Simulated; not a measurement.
# Charge state −1 of Ca_Mg in MgO (Fm-3m)

One charge state (−1) of a substitutional impurity in MgO (Fm-3m), run in a cell of 54 host atoms with 1 Mg taken out and 1 Ca put in.

Main program and level: unnamed code; plane-wave PAW DFT, r2SCAN; relaxation and single points of a defect supercell at fixed charge in a uniform background.

## 1. Set-up

The cell holds 54 atoms: 26 Mg, 27 O and 1 Ca. Its edges and angles: a = 8.925 Å, b = 8.925 Å, c = 8.925 Å, α = 60.0°, β = 60.0°, γ = 60.0°. It derives from MgO (space group Fm-3m). Nearest the centre at fractional (0.667, 0.667, 0.333): Ca51 at 0.00 Å, O28 at 2.10 Å, O44 at 2.10 Å, O32 at 2.10 Å, O34 at 2.10 Å, O46 at 2.10 Å, O50 at 2.10 Å, Mg9 at 2.98 Å. The cell carries charge −1.

Screening for the image-charge correction: ε∞ = 3.24, ε0 = 10.37, from a response run on this crystal (DFPT, PBEsol) at that run's own cell.

The cell's shortest repeat is 8.9 Å.

The run is spin-polarised, with the moment locked to 1 μB.

## 2. Relaxing the atoms, r2SCAN

Random displacements of about 0.05 Å break the site symmetry at the start, so that the relaxation can reach a distorted minimum if there is one. Forces are taken at one point at (¼, ¼, ¼). The cell holds 1 electron more than the neutral one, with a uniform background that keeps it neutral on the whole. The electron count is odd, so at least one spin is unpaired; this run locks the moment at 1 μB.

The input, qm1_M1.relax/input.yaml:

```yaml
crystal:
  lattice:
    - [0.0, 6.31124291, 6.31124291]
    - [6.31124291, 0.0, 6.31124291]
    - [6.31124291, 6.31124291, 0.0]
  atoms:
    - { symbol: Mg, position: [0.0, 0.0, 0.0] }
    - { symbol: O, position: [0.16666667, 0.16666667, 0.16666667] }
    - { symbol: Mg, position: [0.0, 0.0, 0.33333333] }
    - { symbol: O, position: [0.16666667, 0.16666667, 0.5] }
    - { symbol: Mg, position: [0.0, 0.0, 0.66666667] }
    - { symbol: O, position: [0.16666667, 0.16666667, 0.83333333] }
    - { symbol: Mg, position: [0.0, 0.33333333, 0.0] }
    - { symbol: O, position: [0.16666667, 0.5, 0.16666667] }
    - { symbol: Mg, position: [0.0, 0.33333333, 0.33333333] }
    - { symbol: O, position: [0.16666667, 0.5, 0.5] }
    - { symbol: Mg, position: [0.0, 0.33333333, 0.66666667] }
    - { symbol: O, position: [0.16666667, 0.5, 0.83333333] }
    - { symbol: Mg, position: [0.0, 0.66666667, 0.0] }
    - { symbol: O, position: [0.16666667, 0.83333333, 0.16666667] }
    - { symbol: Mg, position: [0.0, 0.66666667, 0.33333333] }
    - { symbol: O, position: [0.16666667, 0.83333333, 0.5] }
    - { symbol: Mg, position: [0.0, 0.66666667, 0.66666667] }
    - { symbol: O, position: [0.16666667, 0.83333333, 0.83333333] }
    - { symbol: Mg, position: [0.33333333, 0.0, 0.0] }
    - { symbol: O, position: [0.5, 0.16666667, 0.16666667] }
    - { symbol: Mg, position: [0.33333333, 0.0, 0.33333333] }
    - { symbol: O, position: [0.5, 0.16666667, 0.5] }
    - { symbol: Mg, position: [0.33333333, 0.0, 0.66666667] }
    - { symbol: O, position: [0.5, 0.16666667, 0.83333333] }
    - { symbol: Mg, position: [0.33333333, 0.33333333, 0.0] }
    - { symbol: O, position: [0.5, 0.5, 0.16666667] }
    - { symbol: Mg, position: [0.33333333, 0.33333333, 0.33333333] }
    - { symbol: O, position: [0.5, 0.5, 0.5] }
    - { symbol: Mg, position: [0.33333333, 0.33333333, 0.66666667] }
    - { symbol: O, position: [0.5, 0.5, 0.83333333] }
    - { symbol: Mg, position: [0.33333333, 0.66666667, 0.0] }
    - { symbol: O, position: [0.5, 0.83333333, 0.16666667] }
    - { symbol: Mg, position: [0.33333333, 0.66666667, 0.33333333] }
    - { symbol: O, position: [0.5, 0.83333333, 0.5] }
    - { symbol: Mg, position: [0.33333333, 0.66666667, 0.66666667] }
    - { symbol: O, position: [0.5, 0.83333333, 0.83333333] }
    - { symbol: Mg, position: [0.66666667, 0.0, 0.0] }
    - { symbol: O, position: [0.83333333, 0.16666667, 0.16666667] }
    - { symbol: Mg, position: [0.66666667, 0.0, 0.33333333] }
    - { symbol: O, position: [0.83333333, 0.16666667, 0.5] }
    - { symbol: Mg, position: [0.66666667, 0.0, 0.66666667] }
    - { symbol: O, position: [0.83333333, 0.16666667, 0.83333333] }
    - { symbol: Mg, position: [0.66666667, 0.33333333, 0.0] }
    - { symbol: O, position: [0.83333333, 0.5, 0.16666667] }
    - { symbol: Mg, position: [0.66666667, 0.33333333, 0.33333333] }
    - { symbol: O, position: [0.83333333, 0.5, 0.5] }
    - { symbol: Mg, position: [0.66666667, 0.33333333, 0.66666667] }
    - { symbol: O, position: [0.83333333, 0.5, 0.83333333] }
    - { symbol: Mg, position: [0.66666667, 0.66666667, 0.0] }
    - { symbol: O, position: [0.83333333, 0.83333333, 0.16666667] }
    - { symbol: Ca, position: [0.66666667, 0.66666667, 0.33333333] }
    - { symbol: O, position: [0.83333333, 0.83333333, 0.5] }
    - { symbol: Mg, position: [0.66666667, 0.66666667, 0.66666667] }
    - { symbol: O, position: [0.83333333, 0.83333333, 0.83333333] }
  host:
    repeats: [3, 3, 3]
    atoms:
      - { symbol: Mg, position: [0.0, 0.0, 0.0] }
      - { symbol: O, position: [0.5, 0.5, 0.5] }
total_charge: -1
basis:
  ecutwfc: 500
  xc_grid: 2
hamiltonian:
  xc: r2scan
  pseudopotentials: { kind: paw, paw: { folder: soft_1 } }
kpoints:
  mp_grid: { grid: [1, 1, 1], shift: [0.25, 0.25, 0.25] }
magnetization:
  spin_polarized: true
  initial_magnetization: 1
  spin_locking: { lock_magnetization: hard }
scf:
  occupations: { method: fixed }
  max_iter: 100
output:
  forces: true
  charged_corrections:
    epsilon: 3.24
    static_epsilon: 10.37
    defect_position: [0.666667, 0.666667, 0.333333]
relax:
  f_tol: 0.02
  max_steps: 80
  random_displacement: { amplitude: 0.05, seed: 1635 }
checkpoint:
  write: "../qm1_M1.relax.run"
  compress: false
  write_wavefunctions: true
  write_every: 100000
```

Launch:

```console
> dft run input.yaml --threads 4 --pin off --max-ram 7536MiB --backend cpu --events-out ev --progress --plain --runs-dir out
```

Numbers of over 12 decimals in the logs are rounded to 6 here.

What it wrote:

```text
[... repeated set-up lines and file paths are left out, and long positions are rounded to six places ...]
Warning: This run holds its total moment fixed (magnetization.spin_locking.lock_magnetization: hard) and mixes its density by anderson or broyden (scf.mixing.algorithm, typed or taken by auto). [...]
Engine: dft, aarch64-unknown-linux-gnu
Pseudopotentials: kind: paw
Pseudopotential: Mg, paw, valence charge 10, recommended cutoff 500 eV (meta_gga), soft_1/Mg.paw
Pseudopotential: O, paw, valence charge 6, recommended cutoff 500 eV (meta_gga), soft_1/O.paw
Pseudopotential: Ca, paw, valence charge 10, recommended cutoff 500 eV (meta_gga), soft_1/Ca.paw
Functional definition: r2SCAN
  parameter k0 = 0.174
  parameter k1 = 0.065
  parameter a1 = 4.9479
  exchange = r2scan_x(k0 = k0, k1 = k1, a1 = a1)
  correlation = r2scan_c
Crystal: 54 atoms, lattice volume = 502.776 Å³
Basis set: ecut = 500 eV, 12675 PW (Γ), exchange–correlation on 144×144×144 points (8 copies of the dense FFT grid, shifted against one another)
Bands: 271, of which v1, the nominal top of the filled ones, is band 217 counted from 1 (216 counted from 0)
Symmetry: 1 space group operations
k-points: 1
Non-local potential: Mg, projectors of the file, l = 0: 3, l = 1: 2, l = 2: 1
Non-local potential: O, projectors of the file, l = 0: 2, l = 1: 2, l = 2: 1
Non-local potential: Ca, projectors of the file, l = 0: 3, l = 1: 2, l = 2: 2
PAW form: soft (Blöchl's): semilocal exchange-correlation on the pseudo side does not see the compensation charge
PAW frozen core: Mg, regenerated for the run's functional (the file was generated under x = pbe(κ = 0.804, μ = 0.219515), c = pbe(β = 0.066725))
PAW frozen core: O, regenerated for the run's functional (the file was generated under x = pbe(κ = 0.804, μ = 0.219515), c = pbe(β = 0.066725))
PAW frozen core: Ca, regenerated for the run's functional (the file was generated under x = pbe(κ = 0.804, μ = 0.219515), c = pbe(β = 0.066725))
PAW one-centre angular grid: Mg, 302 points (default); XC on 224 Gauss nodes
PAW one-centre angular grid: O, 302 points (default); XC on 160 Gauss nodes
PAW one-centre angular grid: Ca, 302 points (default); XC on 160 Gauss nodes
Initial density: superposition of atomic densities (chi_scale 0.1, normalization cell, long waves kept (reshape's long-wave potential 0.08 eV rms))
Starting moments: Σ|m| = 1 μB on 54 of 54 sites
Initial wavefunctions: pseudopotential atomic-orbital guess
Functional: x = r2scan, c = r2scan; τ floored in thin density (d = 2e-4 eV/Å³)
SCF iter   1: F=—  HF=-67323.715603 eV  |F-HF|=—  |Δ(HF+E_count)|=         —  Δρ=3.94e-2 (↑3.58e-2 ↓3.94e-2)  dr2=2.07e1  dr2_τ=5.17e-1  dr2_m=2.16e-2  M=1.000 μB ∫|m|=1.001 μB  β_m=1.20  ethr=3.10e-3  ⟨swp⟩=7.0  Hψ=1582  notcnv=0  defer=102
preconditioner: auto → Resta (q_TF=auto, 2.661 Å⁻¹)  ε∞=3.1  [insulator: Δε(μ)=0.143 eV  Ē_g=16.855 eV  n_scr=168 (ndim 8)  ℏωp=24.4 eV  f_vac=0.000  ε∞_Penn≈3.1]
spin=Collinear: Resta preconditioning applied to the charge; magnetization (m = ρ↑ − ρ↓) channel mixes plain (no charge-response kernel on spin).
SCF iter   2: F=—  HF=-67328.590050 eV  |F-HF|=—  |Δ(HF+E_count)|=    4.87e0  Δρ=2.64e-2 (↑2.64e-2 ↓2.59e-2)  dr2=9.82e0  dr2_τ=8.18e-2  dr2_m=2.63e-3  M=1.000 μB ∫|m|=1.037 μB  β_m=1.20  ethr=3.10e-3  ⟨swp⟩=4.5  Hψ=899  notcnv=0  defer=102  κ⁻¹=1.0e0(r=1)
SCF iter   3: F=—  HF=-67331.563563 eV  |F-HF|=—  |Δ(HF+E_count)|=    2.97e0  Δρ=1.01e-2 (↑9.50e-3 ↓1.01e-2)  dr2=1.34e0  dr2_τ=2.47e-2  dr2_m=7.54e-3  M=1.000 μB ∫|m|=1.044 μB  β_m=1.20  ethr=2.27e-3  ⟨swp⟩=4.0  Hψ=1423  notcnv=0  defer=102  κ⁻¹=1.0e-1(r=2)
SCF iter   4: F=—  HF=-67332.579995 eV  |F-HF|=—  |Δ(HF+E_count)|=    1.02e0  Δρ=4.49e-3 (↑4.37e-3 ↓4.49e-3)  dr2=1.99e-1  dr2_τ=4.50e-3  dr2_m=1.99e-3  M=1.000 μB ∫|m|=1.031 μB  β_m=1.20  ethr=3.10e-4  ⟨swp⟩=4.0  Hψ=1271  notcnv=0  defer=105  κ⁻¹=1.1e-2(r=3)
SCF iter   5: F=—  HF=-67332.677912 eV  |F-HF|=—  |Δ(HF+E_count)|=   9.79e-2  Δρ=2.16e-3 (↑2.16e-3 ↓2.03e-3)  dr2=4.38e-2  dr2_τ=9.43e-4  dr2_m=1.01e-3  M=1.000 μB ∫|m|=1.027 μB  β_m=1.20  ethr=4.60e-5  ⟨swp⟩=3.0  Hψ=777  notcnv=0  defer=105  κ⁻¹=4.2e-3(r=4)
SCF iter   6: F=—  HF=-67332.700209 eV  |F-HF|=—  |Δ(HF+E_count)|=   2.23e-2  Δρ=5.87e-4 (↑5.87e-4 ↓5.85e-4)  dr2=3.78e-3  dr2_τ=9.38e-5  dr2_m=5.49e-5  M=1.000 μB ∫|m|=1.027 μB  β_m=1.20  ethr=1.01e-5  ⟨swp⟩=4.0  Hψ=888  notcnv=0  defer=105  κ⁻¹=5.5e-4(r=5)
SCF iter   7: F=—  HF=-67332.704167 eV  |F-HF|=—  |Δ(HF+E_count)|=   3.96e-3  Δρ=2.93e-4 (↑2.89e-4 ↓2.93e-4)  dr2=6.46e-4  dr2_τ=2.69e-5  dr2_m=4.55e-6  M=1.000 μB ∫|m|=1.026 μB  β_m=1.20  ethr=8.74e-7  ⟨swp⟩=2.0  Hψ=740  notcnv=0  defer=105  κ⁻¹=8.1e-5(r=6)
SCF iter   8: F=—  HF=-67332.705551 eV  |F-HF|=—  |Δ(HF+E_count)|=   1.38e-3  Δρ=1.75e-4 (↑1.75e-4 ↓1.73e-4)  dr2=2.27e-4  dr2_τ=9.01e-6  dr2_m=4.65e-7  M=1.000 μB ∫|m|=1.026 μB  β_m=1.20  ethr=1.49e-7  ⟨swp⟩=2.0  Hψ=838  notcnv=0  defer=105  κ⁻¹=7.1e-6(r=7)
SCF iter   9: F=—  HF=-67332.706152 eV  |F-HF|=—  |Δ(HF+E_count)|=   6.01e-4  Δρ=4.82e-5 (↑4.82e-5 ↓4.76e-5)  dr2=2.07e-5  dr2_τ=5.09e-7  dr2_m=6.20e-7  M=1.000 μB ∫|m|=1.026 μB  β_m=1.20  ethr=5.24e-8  ⟨swp⟩=2.0  Hψ=879  notcnv=0  defer=105  κ⁻¹=2.1e-6(r=8)
SCF iter  10: F=—  HF=-67332.706177 eV  |F-HF|=—  |Δ(HF+E_count)|=   2.52e-5  Δρ=2.25e-5 (↑2.19e-5 ↓2.25e-5)  dr2=3.34e-6  dr2_τ=7.97e-8  dr2_m=3.02e-8  M=1.000 μB ∫|m|=1.026 μB  β_m=1.20  ethr=2.31e-9  ⟨swp⟩=4.0  Hψ=1476  notcnv=0  κ⁻¹=4.7e-7(r=8)
SCF iter  11: F=-67332.706181 eV  HF=-67332.706180 eV  |F-HF|=1.25e-6  |Δ(HF+E_count)|=   3.02e-6  Δρ=9.66e-6 (↑9.66e-6 ↓9.44e-6)  dr2=5.66e-7  dr2_τ=2.56e-8  dr2_m=6.09e-9  M=1.000 μB ∫|m|=1.026 μB  ethr=7.71e-10  ⟨swp⟩=3.0  Hψ=1375  notcnv=0
SCF 1 converged in 11 iterations: F = -67332.706181 eV  dr2 = 5.66e-7
  greatest PAW one-centre occupation: 1.000 electrons in one spin orbital (limit 2), on the Mg atom at site 44 (counted from 0), in its partial waves of l = 0
relax step   1: F+E_penalty+E_count = -67332.70618143 eV  Δ(F+E_penalty+E_count) = +0.000e0 eV  max|allowed force component| = 2.595e0 eV/Å  Δτ_max = 0.0000 Å  (11 SCF iters, dr2 threshold 1.00e-5 eV, accepted)
[... the SCF cycles and remarks between the steps are left out from here to the last step ...]
relax step   2: F+E_penalty+E_count = -67333.91147731 eV  Δ(F+E_penalty+E_count) = -1.205e0 eV  max|allowed force component| = 6.439e-1 eV/Å  Δτ_max = 0.1078 Å  (7 SCF iters, dr2 threshold 1.00e-4 eV, accepted)
relax step   3: F+E_penalty+E_count = -67334.27125865 eV  Δ(F+E_penalty+E_count) = -3.598e-1 eV  max|allowed force component| = 3.700e-2 eV/Å  Δτ_max = 0.0523 Å  (7 SCF iters, dr2 threshold 2.59e-5 eV, accepted)
SCF iter   1: F=—  HF=-67334.271078 eV  |F-HF|=—  |Δ(HF+E_count)|=         —  Δρ=1.08e-4 (↑1.04e-4 ↓1.08e-4)  dr2=1.73e-4  dr2_τ=5.63e-4  dr2_m=4.66e-7  M=1.000 μB ∫|m|=1.025 μB  β_m=1.20  ethr=5.15e-7  ⟨swp⟩=5.0  Hψ=976  notcnv=0  defer=104
SCF iter   2: F=—  HF=-67334.271033 eV  |F-HF|=—  |Δ(HF+E_count)|=   4.48e-5  Δρ=7.61e-5 (↑7.61e-5 ↓7.61e-5)  dr2=9.40e-5  dr2_τ=1.48e-6  dr2_m=1.94e-8  M=1.000 μB ∫|m|=1.025 μB  β_m=1.20  ethr=4.00e-8  ⟨swp⟩=2.0  Hψ=807  notcnv=0  defer=104  κ⁻¹=1.0e0(r=1)
SCF iter   3: F=—  HF=-67334.271634 eV  |F-HF|=—  |Δ(HF+E_count)|=   6.01e-4  Δρ=3.70e-5 (↑3.70e-5 ↓3.70e-5)  dr2=2.15e-5  dr2_τ=3.92e-7  dr2_m=3.58e-8  M=1.000 μB ∫|m|=1.025 μB  β_m=1.20  ethr=2.17e-8  ⟨swp⟩=2.0  Hψ=658  notcnv=0  defer=100  κ⁻¹=4.6e-2(r=2)
SCF iter   4: F=—  HF=-67334.271640 eV  |F-HF|=—  |Δ(HF+E_count)|=   6.39e-6  Δρ=1.10e-5 (↑1.06e-5 ↓1.10e-5)  dr2=1.36e-6  dr2_τ=2.35e-8  dr2_m=9.68e-9  M=1.000 μB ∫|m|=1.025 μB  β_m=1.20  ethr=4.97e-9  ⟨swp⟩=2.0  Hψ=826  notcnv=0  defer=100  κ⁻¹=9.2e-4(r=3)
SCF iter   5: F=—  HF=-67334.271640 eV  |F-HF|=—  |Δ(HF+E_count)|=   5.20e-7  Δρ=6.38e-6 (↑6.38e-6 ↓5.66e-6)  dr2=3.72e-7  dr2_τ=7.33e-9  dr2_m=8.79e-9  M=1.000 μB ∫|m|=1.025 μB  β_m=1.20  ethr=3.14e-10  ⟨swp⟩=2.0  Hψ=657  notcnv=0  defer=100  κ⁻¹=3.9e-4(r=4)
SCF iter   6: F=—  HF=-67334.271641 eV  |F-HF|=—  |Δ(HF+E_count)|=   1.72e-7  Δρ=2.90e-6 (↑2.54e-6 ↓2.90e-6)  dr2=7.19e-8  dr2_τ=1.78e-9  dr2_m=1.27e-9  M=1.000 μB ∫|m|=1.025 μB  β_m=1.20  ethr=2.31e-11  ⟨swp⟩=2.0  Hψ=1442  notcnv=0  κ⁻¹=7.6e-5(r=5)
SCF iter   7: F=-67334.271641 eV  HF=-67334.271641 eV  |F-HF|=7.68e-9  |Δ(HF+E_count)|=   4.35e-8  Δρ=8.80e-7 (↑8.80e-7 ↓8.45e-7)  dr2=7.50e-9  dr2_τ=2.70e-10  dr2_m=7.03e-11  M=1.000 μB ∫|m|=1.025 μB  ethr=1.66e-11  ⟨swp⟩=3.0  Hψ=1206  notcnv=0
SCF 4 converged in 7 iterations: F = -67334.271641 eV  dr2 = 7.50e-9
relax step   4: F+E_penalty+E_count = -67334.27164068 eV  Δ(F+E_penalty+E_count) = -3.820e-4 eV  max|allowed force component| = 3.703e-3 eV/Å  Δτ_max = 0.0032 Å  (7 SCF iters, accepted)
NSCF: frozen V_eff on 1 k-points
the band table was solved once a step of the walk had ended and its energy, with any forces and stress, was formed, with the checks that follow a solve (2264 applications of the Hamiltonian). They found nothing against the state; [...]
iter 1 solved again at ethr=1.72e-12 eV; its pass at ethr=3.10e-3 eV (dr2=7.46e-9 eV) is discarded
SCF iter   1: F=—  HF=-67334.271641 eV  |F-HF|=—  |Δ(HF+E_count)|=         —  Δρ=8.79e-7 (↑8.79e-7 ↓8.45e-7)  dr2=7.49e-9  dr2_τ=2.69e-10  dr2_m=6.94e-11  M=1.000 μB ∫|m|=1.025 μB  β_m=1.20  ethr=1.72e-12  ⟨swp⟩=2.0  Hψ=1715  notcnv=0
SCF iter   2: F=-67334.271641 eV  HF=-67334.271641 eV  |F-HF|=4.48e-9  |Δ(HF+E_count)|=   4.21e-9  Δρ=6.37e-7 (↑6.33e-7 ↓6.37e-7)  dr2=4.25e-9  dr2_τ=1.25e-10  dr2_m=3.10e-12  M=1.000 μB ∫|m|=1.025 μB  ethr=1.72e-12  ⟨swp⟩=2.0  Hψ=983  notcnv=0
SCF 5 converged in 2 iterations: F = -67334.271641 eV  dr2 = 4.25e-9
NSCF: frozen V_eff on 1 k-points
the band table was solved once a step of the walk had ended and its energy, with any forces and stress, was formed, with the checks that follow a solve (1584 applications of the Hamiltonian). They found nothing against the state; [...]
SCF converged after 2 iterations
Stability not checked: this state was not tested for a lower state beside it, because the mixer in use, unlike msr1, does not test its closes by its own steps (another_mixer; see scf.mixing.algorithm and scf.lower_state_search)
Magnetization: 1.0000 μB (217.0000 up, 216.0000 down)
Absolute magnetization: 1.0249 μB (∫|ρ↑−ρ↓|, with the PAW one-centre terms)
Spin contamination: 0.0001 ħ² per cell (⟨S²⟩ above its minimum at these occupations)
Per-site moments (μB) at R_I (Å): [(0.00418665, 0.830544), (0.00989667, 0.859942), (0.00630056, 0.866981), [... 51 left out ...]
Free energy (F): -67334.271641 eV
Harris-Foulkes:  -67334.271641 eV  (|F-HF|=4.48e-9)
Internal energy: -67334.271641 eV  (E = F + TS)
E sigma→0 (E₀):  -67334.271641 eV
Fermi energy:    14.008524 (↑ 14.008524, ↓ 7.878318) eV
--- Per-component energies (eV) ---
  E_band       = -8135.421527
  E_kinetic    = 6822.142512
  E_local      = -44770.100579  (includes V_loc(G=0)·N_el)
  E_nonlocal   = 6560.493538
  E_hartree    = 14898.396312
  E_xc         = -2782.554498
  E_vxc        = -4004.698731  (∫ρ·V_xc dr)
  E_paw        = -13236.040064  (= ΣΔE_a)
  E_vpaw       = -2794.333335  (= ΣTr[D̂ρ^β])
  E_aug_tail   = 0.007423  (compensation charges beyond the density's cutoff)
  E_vtau       = 254.275545  (kinetic-family band-sum trace: ∫τ·v_τ [+ j·A + Jᵃ·Aᵃ] dr)
  E_ewald      = -34824.851800
  E_core_change = -1.764486  (= ΣΔE_core)
  E_smearing   = -0.000000  (= −TS)
  E_closure    = 0.000000  (closes the sum)
  E_deformation_potential = -18.718271  (in the stress; not in F)
  Σ components = -67334.271641   (vs F -67334.271641, Δ=0.00e0)
--- Forces (eV/Å), atoms counted from 1 ---
  atom   1  Mg    -0.00063585    -0.00036297     0.00167329
  atom   2  O      0.00031698     0.00042718    -0.00005943
  [... 25 atoms left out ...]
  atom  28  O     -0.00393111    -0.00323119     0.00285549
  [... 3 atoms left out ...]
  atom  32  O     -0.00353242     0.00229499    -0.00277925
  [... 1 atom left out ...]
  atom  34  O     -0.00336607     0.00255478     0.00379788
  atom  35  Mg     0.00041865     0.00014788    -0.00124837
  [... 8 atoms left out ...]
  atom  44  O      0.00252244    -0.00310612    -0.00273984
  [... 1 atom left out ...]
  atom  46  O      0.00273479    -0.00220086     0.00356550
  atom  47  Mg     0.00025788     0.00170571    -0.00062286
  [... 2 atoms left out ...]
  atom  50  O      0.00304396     0.00306752    -0.00302592
  atom  51  Ca     0.00056674    -0.00004853    -0.00071744
  [... 1 atom left out ...]
  atom  53  Mg     0.00039798    -0.00055988     0.00092827
  [... 1 atom left out ...]
  max |Σ_I F_I| component: 1.27e-2 eV/Å
--- Charged-cell corrections in eV (Makov–Payne, q = -1.000 e, ε = 10.370) ---
  F (periodic)     = -67334.271641  (uncorrected; the corrections below are reported, never added to it)
  E_corr1          = +0.252188  (monopole, q²α_M/2εL)
  F Makov-Payne    = -67334.019453  (F + E_corr1; no measured alignment; for a localised charge, not one spread in a band: unchecked)
  no potential alignment in this run, which stands beside a crystal: run the host's input off dft write-host-input, and read the two finished runs by dft place-levels (neither reads a slab, a wire or a sheet, whose cell leaves a vacuum)
--- Band table (eV) ---
  k-point 0 ↑: bands = ["-67.0799", "-67.0778", "-67.0778", "-67.0777", [... 263 left out ...] "21.3996", "21.3996", "21.4466", "21.5874"]
  k-point 0 ↓: bands = ["-67.0750", "-67.0729", "-67.0729", "-67.0728", [... 263 left out ...] "21.4824", "21.4824", "21.5318", "21.6436"]
--- Relaxed structure (4 steps of the walk, 4 accepted, 0 SCFs on fresh bases) ---
  F+E_penalty+E_count = -67334.27164068 eV   max|allowed force component| = 3.703e-3 eV/Å
  atoms:
    - { symbol: Mg, position: [0.001334, 0.001035, -0.001404] }
    - { symbol: O, position: [0.166903, 0.166622, 0.166259] }
    [... 25 atoms left out ...]
    - { symbol: O, position: [0.492003, 0.491724, 0.508140] }
    [... 3 atoms left out ...]
    - { symbol: O, position: [0.492016, 0.841745, 0.158109] }
    [... 1 atom left out ...]
    - { symbol: O, position: [0.491790, 0.841530, 0.507931] }
    - { symbol: Mg, position: [0.330469, 0.666638, 0.669457] }
    [... 8 atoms left out ...]
    - { symbol: O, position: [0.842021, 0.491729, 0.158120] }
    [... 1 atom left out ...]
    - { symbol: O, position: [0.841808, 0.491505, 0.507921] }
    - { symbol: Mg, position: [0.666908, 0.330174, 0.669445] }
    [... 2 atoms left out ...]
    - { symbol: O, position: [0.841820, 0.841524, 0.157897] }
    - { symbol: Ca, position: [0.666905, 0.666634, 0.333022] }
    [... 1 atom left out ...]
    - { symbol: Mg, position: [0.666886, 0.666577, 0.669486] }
    [... 1 atom left out ...]
```

Wall time 2.1 min (4 threads of Arm Neoverse V1, shared host); peak memory 2.4 GiB; 8.2 min of CPU time.

The steps of the relaxation:

```tsv
step	energy less that of the first step (eV)	largest force component (eV/Å)
1	0.0000	2.5954
2	-1.2053	0.6439
3	-1.5651	0.0370
4	-1.5655	0.0037
```

The atoms that moved most (Å, from the sites as typed, ahead of the random displacement, the mean shift of all atoms taken out):

```tsv
atom	dx	dy	dz	length
O34	0.104	-0.001	-0.001	0.104
O28	0.001	0.001	-0.104	0.104
O50	-0.001	-0.001	0.104	0.104
O32	0.001	-0.104	0.001	0.104
O46	-0.001	0.104	-0.001	0.104
O44	-0.104	0.001	0.001	0.104
Mg21	0.020	-0.020	0.000	0.028
Mg35	0.020	0.000	-0.020	0.028
```

The largest force component ends at 0.0037 eV/Å, within the tolerance of 0.02 eV/Å. The energy fell by 1.57 eV, counted from the randomly displaced start.

Neighbours of Ca51 at the end:

```tsv
atom	distance (Å)
O32	2.208
O46	2.208
O50	2.208
O34	2.208
O44	2.208
O28	2.208
Mg53	3.003
Mg33	3.003
Mg39	3.003
Mg49	3.003
Mg35	3.003
Mg9	3.003
Mg47	3.003
Mg37	3.003
Mg15	3.003
Mg13	3.003
```

(Part 1 of 2 ends here.)

[Logs are printed without paths, hosts, clocks, repeated set-up lines and the standing remarks that a program may print on its own settings, such as how far it seeks lower states.]

[Hosts, paths, dates, database ids (printed as entryN), source tags and the programs' standing remarks are cut or masked in the printed files.]

[A defect's name tells the site on which it was built; relaxed atoms can leave that site.]

[For some hosts the program warned that the k-mesh of the response run may be too coarse for force constants and the static dielectric constant; such warnings are not shown here.]
